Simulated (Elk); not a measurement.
# Cost against accuracy in the optics of Mg2NCl

Aim: to see which settings the spectrum of Mg2NCl depends on, and what each costs.

Program: Elk 11.2.3 (patched build). Level of theory: DFT, PBEsol, all-electron APW+lo, Dirac cores, scalar-relativistic bands, independent-particle optical response without local fields. Results are calculated unless marked as measured.

## 1. Starting point

It takes space group R-3m (No. 166, trigonal). The conventional cell has a = 3.321 Å, b = 3.321 Å, c = 18.009 Å, α = 90.00°, β = 90.00°, γ = 120.00°. Nearest to Cl lie 6 Mg at 2.76 Å. Nearest to Mg lie 3 N at 2.17 Å and 3 Cl at 2.76 Å and 3 Mg at 2.79 Å. Nearest to N lie 6 Mg at 2.17 Å. Farther neighbours and most contacts between anions are not listed.

As a file:

```cif
data_structure
_symmetry_space_group_name_H-M 'P 1'
_symmetry_Int_Tables_number 1
_cell_length_a 6.3018
_cell_length_b 6.3018
_cell_length_c 6.3018
_cell_angle_alpha 30.558
_cell_angle_beta 30.558
_cell_angle_gamma 30.558
_cell_volume 57.35
loop_
_atom_site_label
_atom_site_type_symbol
_atom_site_fract_x
_atom_site_fract_y
_atom_site_fract_z
_atom_site_occupancy
Cl1 Cl 0.00000 0.00000 0.00000 1
Mg2 Mg 0.77719 0.77719 0.77719 1
Mg3 Mg 0.22282 0.22282 0.22282 1
N4 N 0.50000 0.50000 0.50000 1
```

## 2. Ground state

The self-consistent density comes first; it also tells whether there is a gap, which decides the occupations and the need for a Drude term.

This step: DFT, PBEsol, all-electron APW+lo, Dirac cores, scalar-relativistic bands, ground state (Elk 11.2.3 (patched build)).

elk.in

```
tasks
  0
  120

xctype
  22

nempty
  10

lorbcnd
  .true.

rgkmax
  7.0

swidth
  0.0018375

maxscl
  100

epsengy
  1e-05

sppath
  './'

avec
  3.1382050887 1.8118435527 11.3439824624
  -3.1382050887 1.8118435527 11.3439824624
  0.0000000000 -3.6236871055 11.3439824624

atoms
  3
  'Cl.in'
  1
  0.0000000000 0.0000000000 0.0000000000   0.000 0.000 0.000
  'Mg.in'
  2
  0.7771850000 0.7771850000 0.7771850000   0.000 0.000 0.000
  0.2228150000 0.2228150000 0.2228150000   0.000 0.000 0.000
  'N.in'
  1
  0.5000000000 0.5000000000 0.5000000000   0.000 0.000 0.000

ngridk
  7 7 7

vkloff
  0.5000 0.5000 0.5000
```

Launch:

```bash
> OMP_NUM_THREADS=2 elk
```

Numbers of over 12 decimals in the logs are rounded to 6 here.

The log of the run:

```text
┌─────────────────────────┐
│ Elk code version 11.2.3 │
└─────────────────────────┘

All units are atomic (Hartree, Bohr, etc.)

┌─────────────────────────────────────────────────┐
│ Ground-state run starting from atomic densities │
└─────────────────────────────────────────────────┘

Lattice vectors :
   3.138205089       1.811843553       11.34398246
  -3.138205089       1.811843553       11.34398246
   0.000000000      -3.623687106       11.34398246

Reciprocal lattice vectors :
   1.001079459      0.5779734953      0.1846260878
[...]
interstitial                :    4.660129377
 muffin-tins (core leakage)
  species : 1 (Cl)
[...]
species : 2 (Mg)
[...]
atom 2                    :    10.56760895     ( -0.9828258563E-07)
  species : 3 (N)
   atom 1                    :    6.500796086     ( -0.7206052377E-07)
 total in muffin-tins        :    43.33987062
 total calculated charge     :    47.99921913
 total charge                :    48.00000000
 error                       :   0.7808678487E-03

┌──────────────────────────────┐
│ Self-consistent loop stopped │
└──────────────────────────────┘

Wrote STATE.OUT
[key lines of the parts left out:]
total energy                :     -915.35327011046
```

Wall time 42 s (2 threads of Arm Neoverse V1, shared host); peak memory 0.11 GiB.

This step gave:

```
total energy           : -915.4 Ha
Fermi energy           : 5.487 eV
DOS at the Fermi level : 2.01e-9 states/eV/cell
gap on the k-mesh      : 2.309 eV
direct gap on the mesh : 2.309 eV
```

There is a gap, 2.31 eV on this mesh (points off the mesh can give less), so no carriers' term is needed.

## 3. Independent particles

With the density converged, the vertical transitions are summed over the zone.

This step: DFT, PBEsol, all-electron APW+lo, Dirac cores, scalar-relativistic bands, independent-particle optical response without local fields (Elk 11.2.3 (patched build)).

elk.in: that of step 2 with these lines changed.

```diff
@@ -1,4 +1,7 @@
 tasks
-  0
-  120
+  121
+
+optcomp
+  1 1
+  3 3
 
@@ -17,9 +20,7 @@
 swidth
-  0.0018375
+  0.0073499
 
-maxscl
-  100
-
-epsengy
-  1e-05
+wplot
+  400 100 0
+  0.0 0.91873
```

Launch:

```bash
> OMP_NUM_THREADS=2 elk
```

The log of the run:

```text
┌─────────────────────────────────┐
│ Elk code version 11.2.3 started │
└─────────────────────────────────┘

Info(readinput): the functional depends on the density's gradient
 muffin-tin radial points multiplied by    2.00000
 (not where nrmtscf is given)

┌────────────────────┐
│ Current task : 121 │
└────────────────────┘

Info(dielectric):
 dielectric tensor written to EPSILON_ij.OUT
 optical conductivity written to SIGMA_ij.OUT
 for components
  i = 1, j = 1
  i = 3, j = 3

┌──────────────────┐
│ Elk code stopped │
└──────────────────┘
```

Elapsed: 3.9 s, on 2 threads; peak memory 0.05 GiB; 7.8 s of CPU time.

This step gave:

```
electronic dielectric constant ε∞, mean over x, y and z (by symmetry where fewer were run) : 4.811
centre of weight of the strongest loss peak in the window                                  : 19.23 eV
```

The Im ε has structure finer than the step of the table below, so its rows give means over 1 eV, whole bins alone (the curve runs from 0 to 24.9 eV). Peaks (eV: height): E ∥ x 5.9: 4.69, 8.6: 6.41, 10.2: 6.14; E ∥ z 5.4: 8.98, 9.8: 5.84.

Sum at mesh points, not converged in k; values under the direct gap are tails of Lorentzian lines. Table of Im ε by photon energy; means over each step:

```tsv
photon energy (eV)	E ∥ x	E ∥ z
1	0.0545	0.0466
2	0.427	0.125
3	0.804	0.555
4	1.47	2.37
5	3.33	6.09
6	4.13	6.72
7	3.68	5.22
8	4.67	4.21
9	5.69	3.46
10	5.20	5.28
11	3.94	3.54
12	3.08	2.53
13	2.28	2.14
14	1.51	1.05
15	0.957	0.637
16	0.639	0.574
17	0.564	0.446
18	0.406	0.395
19	0.351	0.396
20	0.291	0.397
21	0.239	0.304
22	0.235	0.282
23	0.258	0.283
24	0.243	0.215
```

## 4. RPA with local fields

Local fields let the induced charge screen the field inside the cell, which as a rule lowers ε, most along directions where the density is uneven.

This step: DFT, PBEsol, all-electron APW+lo, Dirac cores, scalar-relativistic bands, RPA, optical limit (Elk 11.2.3 (patched build)).

elk.in: that of step 3 with these lines changed.

```diff
@@ -1,3 +1,9 @@
 tasks
-  121
+  320
+
+fxctype
+  1
+
+gmaxrf
+  2
```

Launch:

```bash
> OMP_NUM_THREADS=2 elk
```

The log of the run:

```text
┌─────────────────────────────────┐
│ Elk code version 11.2.3 started │
└─────────────────────────────────┘

Info(readinput): the functional depends on the density's gradient
 muffin-tin radial points multiplied by    2.00000
 (not where nrmtscf is given)

┌────────────────────┐
│ Current task : 320 │
└────────────────────┘

Info(tddftlr):
 Dielectric tensor written to EPSILON_TDDFT_ij.OUT
 Inverse written to EPSINV_TDDFT_ij.OUT
 Macroscopic part written to EPSM_TDDFT_ij.OUT
 for components
  i = 1, j = 1
  i = 3, j = 3

 Faraday angle parameters Δδ and Δβ written to FARADAY.OUT
 MOKE Kerr angle written to KERR_TDDFT.OUT
 Magnetic linear dichroism (MLD) spectrum written to MLD.OUT

 Note that the q-vector is zero and therefore the head of the
 tensor is a 3 × 3 matrix and the wings are 3 × ngrf matrices

┌──────────────────┐
│ Elk code stopped │
└──────────────────┘
```

Elapsed: 5.6 min, on 2 threads; peak memory 0.1 GiB.

This step gave:

* electronic dielectric constant ε∞, mean over x, y and z (by symmetry where fewer were run): 4.393
* centre of weight of the strongest loss peak in the window: 19.07 eV

The runs together, line E ∥ x. Im ε, E ∥ x against photon energy; read off at these points:

```tsv
photon energy (eV)	base run	RPA with local fields
0.0	0	-
1.0	0.0508	0.0488
2.0	0.325	0.325
3.0	0.857	0.863
4.0	1.19	1.17
5.0	3.37	3.24
6.0	4.65	4.36
7.0	3.63	3.30
8.0	4.96	4.12
8.6	6.37	4.71
9.0	5.53	3.87
10.0	5.34	3.48
10.2	6.13	4.26
11.0	4.07	3.42
12.0	3.24	2.51
13.0	2.13	2.18
14.0	1.48	1.79
15.0	0.938	1.27
16.0	0.615	0.803
17.0	0.521	0.692
18.0	0.394	0.483
19.0	0.339	0.441
20.0	0.288	0.331
21.0	0.242	0.288
22.0	0.222	0.236
23.0	0.260	0.259
24.0	0.230	0.343
```

ε∞ goes from 4.81 to 4.39 and the centre of weight of the strongest loss peak goes from 19.2 to 19.1 eV, at 8.2 times the base run's time with the bands' step included (this step alone took 5.6 min, against 3.9 s).

## 5. RPA-bootstrap kernel with scissors of 1.5 eV

The RPA-bootstrap kernel takes its long-range strength once from the RPA dielectric constant, with no iteration.

This step: DFT, PBEsol, all-electron APW+lo, Dirac cores, scalar-relativistic bands, linear-response TDDFT with the rbo kernel, optical limit (Elk 11.2.3 (patched build)).

elk.in: that of step 4 with these lines changed.

```diff
@@ -4,3 +4,3 @@
 fxctype
-  1
+  212
 
@@ -32,2 +32,5 @@
 
+scissor
+  0.055124
+
 sppath
```

Launch:

```bash
> OMP_NUM_THREADS=2 elk
```

The log of the run:

```text
┌─────────────────────────────────┐
│ Elk code version 11.2.3 started │
└─────────────────────────────────┘

Info(readinput): the functional depends on the density's gradient
 muffin-tin radial points multiplied by    2.00000
 (not where nrmtscf is given)

┌────────────────────┐
│ Current task : 320 │
└────────────────────┘

Error(genvfxc): fxctype not defined : 212 0 0
```

Run time: 5.6 min. Hardware: 2 threads; peak memory 0.11 GiB.

The run ended with an error.

The program's message: “Error(genvfxc): fxctype not defined : 212 0 0”

## 6. Summary of results

```
electronic dielectric constant ε∞, mean over x, y and z (by symmetry where fewer were run) (independent particles) : 4.81
centre of weight of the strongest loss peak in the window, first axis                                              : 19.2 eV
```

ε∞ moves in “RPA with local fields” (-9 %). On the mesh the gap is 2.31 eV and the least direct gap 2.31 eV. In the base spectrum excitons and phonon-assisted transitions are missing, and so are local fields; PBEsol gaps are as a rule too small, which pulls the onset down and ε∞ up. In the base run the sum runs over mesh points 0.32 Å⁻¹ apart with no interpolation, so peaks are partly noise of the mesh and static values carry its error. The mesh is shifted off Γ, so gaps read from it can miss the band edges. Besides steps told in other documents, this task had 1 step that the program refused or didn't finish; those not told in a step above aren't shown.

[Machine, clock and banner lines and Python warnings are left out of the logs.]

[Logs are printed without paths, hosts, clocks, repeated set-up lines and the standing remarks that a program may print on its own settings, such as how far it seeks lower states.]

[Hosts, paths, dates, database ids (printed as entryN), source tags and the programs' standing remarks are cut or masked in the printed files.]
